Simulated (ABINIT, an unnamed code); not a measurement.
# SrTaNO2 (Pmm2): G0W0 with ABINIT, start to end, part 3 of 3

Wanted: ground state, empty states, screening and self-energy for SrTaNO2 (Pmm2).

ABINIT 10.8.3; LDA and many-body steps on it, plane waves. Known limits of the many-body steps: not at the basis limit; no spin-orbit coupling; coarse k mesh.

So far. Step 3 (Bands along the symmetry lines): The gap is 0.679 eV, −0.032 eV from the run before at this level. Step 4 (Empty states on the mesh, 2×2×2 mesh, 57 bands): On this mesh the gap is 0.710 eV.

### 5. Screening, 2×2×2 mesh, 53 bands, screening to 98 eV

The RPA dielectric matrix is built and inverted for each q.

This step: RPA screening on LDA, plane waves, norm-conserving pseudopotentials.

File run.abi:

```
acell 3*1.0 Angstrom
rprim 
  4.055456000000 0.000000000000 0.000000000000
  0.000000000000 4.097852000000 0.000000000000
  0.000000000000 0.000000000000 4.075672000000
ntypat 4
znucl 38 73 7 8
natom 5
typat 1 2 3 4 4
xred 
  0.000000000000 0.000000000000 0.004458000000
  0.500000000000 0.500000000000 0.511321000000
  0.500000000000 0.000000000000 0.481143000000
  0.000000000000 0.500000000000 0.504843000000
  0.500000000000 0.500000000000 0.998236000000
pp_dirpath "pseudos"
pseudos "Sr.upf, Ta.upf, N.upf, O.upf"
ecut 36
ngkpt 2 2 2
nshiftk 1
shiftk 0 0 0
kptopt 1
chksymbreak 0
istwfk *1
occopt 1
irdwfk 1
optdriver 3
nband 53
ecuteps 3.6
inclvkb 2
awtr 1
symchi 1
indata_prefix "in"
outdata_prefix "out"
tmpdata_prefix "tmp"
```

Started as:

```bash
> OMP_NUM_THREADS=1 mpirun -n 4 abinit run.abi > log
```

Numbers of over 12 decimals in the logs are rounded to 6 here.

The program printed:

```text
.Version 10.8.3 of ABINIT. v10.8.2 released Aug 2026.

 Symmetries : space group Pm m 2 (# 25); Bravais oP (primitive ortho.)
[... echo of the input left out ...]
== DATASET  1 ==================================================================
-   mpi_nproc: 4, omp_nthreads: 1 (-1 if OMP is not activated)

--- !DatasetInfo
iteration_state: {dtset: 1, }
dimensions: {natom: 5, nkpt: 8, mband: 53, nsppol: 1, nspinor: 1, nspden: 1, mpw: 4732, }
cutoff_energies: {ecut:  36.0, pawecutdg:  -1.0, }
electrons: {nelect:   4.00000000E+01, charge:   0.00000000E+00, occopt:   1.00000000E+00, tsmear:   1.00000000E-02, }

 SCREENING: Calculation of the susceptibility and dielectric matrices

 Based on a program developped by R.W. Godby, V. Olevano, G. Onida, and L. Reining.
 Incorporated in ABINIT by V. Olevano, G.-M. Rignanese, and M. Torrent.
.Using double precision arithmetic ; gwpc =  8

[... cell and pseudopotentials left out ...]
--------------------------------------------------------------------------------

 ==== K-mesh for the wavefunctions ====
 Number of points in the irreducible wedge :     8
[... list of points left out ...]
 Together with  4 symmetry operations and time-reversal symmetry
 yields     8 points in the full Brillouin Zone.

 ==== Q-mesh for the screening function ====
 Number of points in the irreducible wedge :     8
[... list of points left out ...]
 Together with  4 symmetry operations and time-reversal symmetry
 yields     8 points in the full Brillouin Zone.

 setmesh: FFT mesh size selected  =    27x   27x   27
          total number of points  =        19683

 vcoul_init : cutoff-mode = AUXILIARY_FUNCTION
 q-points for optical limit:   1
     1)      0.000010    0.000020    0.000030

- screening: taking advantage of time-reversal symmetry
- Maximum band index for partially occupied states nbvw = 20
- Remaining bands to be divided among processors   nbcw = 33
- Number of bands treated by each node ~8

 Number of electrons calculated from density =   40.0000; Expected =   40.0000
 average of density, n =  0.087512
 r_s =    1.3973
 omega_plasma =   28.5358 [eV]

 calculating chi0 at frequencies [eV] :
  1    0.000000E+00    0.000000E+00
  2    0.000000E+00    2.853578E+01

--------------------------------------------------------------------------------
  q-point number  1        q = ( 0.000000, 0.000000, 0.000000) [r.l.u.]
--------------------------------------------------------------------------------
[... chi0 elements left out ...]
 For q-point:  0.000010 0.000020 0.000030
  dielectric constant =  24.3336
  dielectric constant without local fields =  27.7024

  Average fulfillment of the sum rule on Im[epsilon] for q-point    1 :     38.72  [%]
[... wings left out ...]
  q-point number  2        q = ( 0.500000, 0.000000, 0.000000) [r.l.u.]
--------------------------------------------------------------------------------
[... chi0 elements left out ...]
  Average fulfillment of the sum rule on Im[epsilon] for q-point    2 :     52.69  [%]

 [... 6 further q-points ...]
```

Numbers from this step:

| Property | Result |
| --- | --- |
| ε∞ with local fields, on this mesh, along the program's q direction | 24.33 |
| the same without local fields | 27.70 |
| plasma frequency | 28.54 eV |
| plane waves in the screening matrix | 147 |

Local fields lower ε∞ by 12 %. On a Γ-centred mesh this coarse the value itself is usually too large, while a short band sum pulls it down.

### 6. Self-energy, 2×2×2 mesh, 53 bands, screening to 98 eV

The self-energy is evaluated for the states that the input lists, and the levels follow from it, in one-shot runs by the linearised quasiparticle equation.

This step: G0W0 on LDA, plane waves, norm-conserving pseudopotentials.

Changes to run.abi since step 5:

```diff
@@ -26,8 +26,17 @@
 irdwfk 1
-optdriver 3
+optdriver 4
 nband 53
+gwcalctyp 0
+ecutsigx 36
+symsigma 1
+nkptgw 2
+kptgw 
+  0.0000000000 0.0000000000 0.5000000000
+  0.0000000000 0.0000000000 0.0000000000
+bdgw 
+  19 22
+  19 22
 ecuteps 3.6
-inclvkb 2
-awtr 1
-symchi 1
+irdscr 1
+ppmodel 1
 indata_prefix "in"
```

The program printed:

```text
.Version 10.8.3 of ABINIT. v10.8.2 released Aug 2026.

 Symmetries : space group Pm m 2 (# 25); Bravais oP (primitive ortho.)
[... echo of the input left out ...]
== DATASET  1 ==================================================================
-   mpi_nproc: 4, omp_nthreads: 1 (-1 if OMP is not activated)

--- !DatasetInfo
iteration_state: {dtset: 1, }
dimensions: {natom: 5, nkpt: 8, mband: 53, nsppol: 1, nspinor: 1, nspden: 1, mpw: 4732, }
cutoff_energies: {ecut:  36.0, pawecutdg:  -1.0, }
electrons: {nelect:   4.00000000E+01, charge:   0.00000000E+00, occopt:   1.00000000E+00, tsmear:   1.00000000E-02, }

 SIGMA: Calculation of the GW corrections

 Based on a program developped by R.W. Godby, V. Olevano, G. Onida, and L. Reining.
 Incorporated in ABINIT by V. Olevano, G.-M. Rignanese, and M. Torrent.
.Using double precision arithmetic ; gwpc =  8

[... cell and pseudopotentials left out ...]
--------------------------------------------------------------------------------

 ==== K-mesh for the wavefunctions ====
 Number of points in the irreducible wedge :     8
[... list of points left out ...]
 Together with  4 symmetry operations and time-reversal symmetry
 yields     8 points in the full Brillouin Zone.

 ==== Q-mesh for screening function ====
 Number of points in the irreducible wedge :     8
[... list of points left out ...]
 Together with  4 symmetry operations and time-reversal symmetry
 yields     8 points in the full Brillouin Zone.

 vcoul_init : cutoff-mode = AUXILIARY_FUNCTION
 q-points for optical limit:   1
     1)      0.000010    0.000020    0.000030
 setmesh: FFT mesh size selected  =    45x   45x   45
          total number of points  =        91125

 Number of electrons calculated from density =   40.0000; Expected =   40.0000
 average of density, n =  0.087512
 r_s =    1.3973
 omega_plasma =   28.5358 [eV]

 === KS Band Gaps ===
  >>>> For spin  1
   Minimum direct gap =   0.9024 [eV], located at k-point      :   0.0000  0.0000  0.0000
   Fundamental gap    =   0.7104 [eV], Top of valence bands at :   0.0000  0.0000  0.5000
                                       Bottom of conduction at :   0.0000  0.0000  0.0000
 SIGMA fundamental parameters:
 PLASMON POLE MODEL  1
 number of plane-waves for SigmaX                 4729
 number of plane-waves for SigmaC and W            147
 number of plane-waves for wavefunctions          4729
 number of bands                                    53
 number of independent spin polarizations            1
 number of spinorial components                      1
 number of k-points in IBZ                           8
 number of q-points in IBZ                           8
 number of symmetry operations                       4
 number of k-points in BZ                            8
 number of q-points in BZ                            8
 number of frequencies for dSigma/dE                 9
 frequency step for dSigma/dE [eV]                0.25
 number of omega for Sigma on real axis              0
 max omega for Sigma on real axis  [eV]           0.00
 zcut for avoiding poles [eV]                     0.10

 EPSILON^-1 parameters (SCR file):
 dimension of the eps^-1 matrix on file            147
 dimension of the eps^-1 matrix used               147
 number of plane-waves for wavefunctions          4729
 number of bands                                    53
 number of q-points in IBZ                           8
 number of frequencies                               2
 number of real frequencies                          1
 number of imag frequencies                          1

 matrix elements of self-energy operator (all in [eV])

 Perturbative Calculation

--- !SelfEnergy_ee
iteration_state: {dtset: 1, }
kpoint     : [   0.000,    0.000,    0.500, ]
spin       : 1
KS_gap     :    1.137
QP_gap     :    2.168
Delta_QP_KS:    1.031
data: !SigmaeeData |
     Band     E0 <VxcDFT>   SigX SigC(E0)      Z dSigC/dE  Sig(E)    E-E0       E
       19   7.064 -16.062 -19.457   4.260   0.774  -0.292 -15.392   0.670   7.733
       20   7.802 -18.075 -21.819   4.732   0.773  -0.294 -17.311   0.764   8.566
       21   8.939 -14.907  -8.894  -3.802   0.812  -0.232 -13.112   1.795  10.734
       22  11.146 -17.463 -11.069  -3.913   0.789  -0.268 -15.507   1.956  13.102

--- !SelfEnergy_ee
iteration_state: {dtset: 1, }
kpoint     : [   0.000,    0.000,    0.000, ]
spin       : 1
KS_gap     :    0.902
QP_gap     :    1.796
Delta_QP_KS:    0.894
data: !SigmaeeData |
     Band     E0 <VxcDFT>   SigX SigC(E0)      Z dSigC/dE  Sig(E)    E-E0       E
       19   7.595 -16.259 -19.414   4.097   0.774  -0.293 -15.530   0.728   8.324
       20   7.610 -17.146 -20.092   4.026   0.783  -0.277 -16.300   0.846   8.456
       21   8.513 -14.565  -8.585  -3.841   0.813  -0.229 -12.825   1.740  10.253
       22   8.638 -14.463  -8.612  -3.722   0.815  -0.227 -12.728   1.736  10.373

== END DATASET(S) ==============================================================
================================================================================

 -outvars: echo values of variables after computation  --------
           etotal      0.0000000000E+00
            nband          53
             nkpt           8
          spgroup          25
 [... the other variables as echoed above ...]

 Calculation completed.
```

Numbers from this step:

| Quantity | Value |
| --- | --- |
| G0W0 gap on the points computed | 1.687 eV |
| starting gap on the mesh | 0.7105 eV |
| k of the valence top | 0, 0, 0.5 |
| k of the conduction bottom | 0, 0, 0 |
| Z at the valence top | 0.773 |
| Z at the conduction bottom | 0.813 |
| least direct G0W0 gap on the computed points | 1.797 eV |

The gap on the mesh goes from 0.71 eV to 1.69 eV, a correction of +0.98 eV.

Limits: finite bands, cutoff and mesh; no spin-orbit coupling; coarse k mesh. v1 is the top filled band, c1 the lowest empty one. Levels before and after the correction, in eV, zero at the valence-band top of each column:

```csv
,conduction bottom,valence top
Kohn-Sham,0.71,0.00
G0W0,1.69,0.00
```

```csv
,level,energy (eV)
Kohn-Sham,(0 0 0.5) v2,-0.739
Kohn-Sham,(0 0 0.5) v1,0.000
Kohn-Sham,(0 0 0.5) c1,1.137
Kohn-Sham,(0 0 0.5) c2,3.344
Kohn-Sham,Γ v2,-0.207
Kohn-Sham,Γ v1,-0.192
Kohn-Sham,Γ c1,0.710
Kohn-Sham,Γ c2,0.836
G0W0,(0 0 0.5) v2,-0.833
G0W0,(0 0 0.5) v1,0.000
G0W0,(0 0 0.5) c1,2.168
G0W0,(0 0 0.5) c2,4.536
G0W0,Γ v2,-0.242
G0W0,Γ v1,-0.110
G0W0,Γ c1,1.687
G0W0,Γ c2,1.807
```

### 8. Summary of results

```
LDA gap                              : 0.68 eV, indirect (only 1 meV under the direct gap)
G0W0 gap on the mesh                 : 1.69 eV
G0W0 gap over the zone (rigid shift) : 1.66 eV
GW settings                          : 2×2×2 mesh, 53 bands, screening to 98 eV, Godby-Needs plasmon pole
known limits                         : not at the basis limit; no spin-orbit coupling; coarse k mesh
```

What this shows: G0W0 moves the gap on the mesh from 0.71 eV to 1.69 eV (+0.98 eV), with Z of 0.77 and 0.81 at the edges. The mesh misses the band edges by 0.03 eV in all; a rigid shift gives 1.66 eV for the zone. Local fields lower the RPA ε∞ on this mesh from 27.70 to 24.33; a Γ-centred mesh this coarse tends to raise both, most where the direct gap is narrow, while a short band sum lowers them. Only 2 of the mesh's irreducible points were corrected, so a valley elsewhere could overtake. Bands and cutoff are finite, so the gap is not at the basis limit. The miss can reach some tenths of an eV and take either sign; the mesh is an error of its own. In the G0W0 run levels were corrected at 2 k points alone, so a gap called «on the mesh» is the least over those, and an edge elsewhere would be missed. The 2×2×2 mesh is coarse for this cell, which bears on the long-range parts of exchange and screening. The many-body steps are scalar-relativistic: spin-orbit coupling is not in them.

[Paths, hosts, dates, memory and timing lines, banners, echoed tables and standing remarks are left out of the program output.]

[Logs are printed without paths, hosts, clocks, repeated set-up lines and the standing remarks that a program may print on its own settings, such as how far it seeks lower states.]

[Runs of the session that timed out or met a known fault of the program may be left out.]

[Hosts, paths, dates, database ids (printed as entryN), source tags and the programs' standing remarks are cut or masked in the printed files.]

[G0W0 gaps are taken among the corrected bands and points alone; a level outside them can change the order at an edge.]

[Where the unnamed code stands beside ABINIT at settings called matched, ABINIT's density can come from a denser mesh and the files from another edition; pairs whose starting gaps differed by over 0.03 eV were left out, so agreement reads better than it is.]
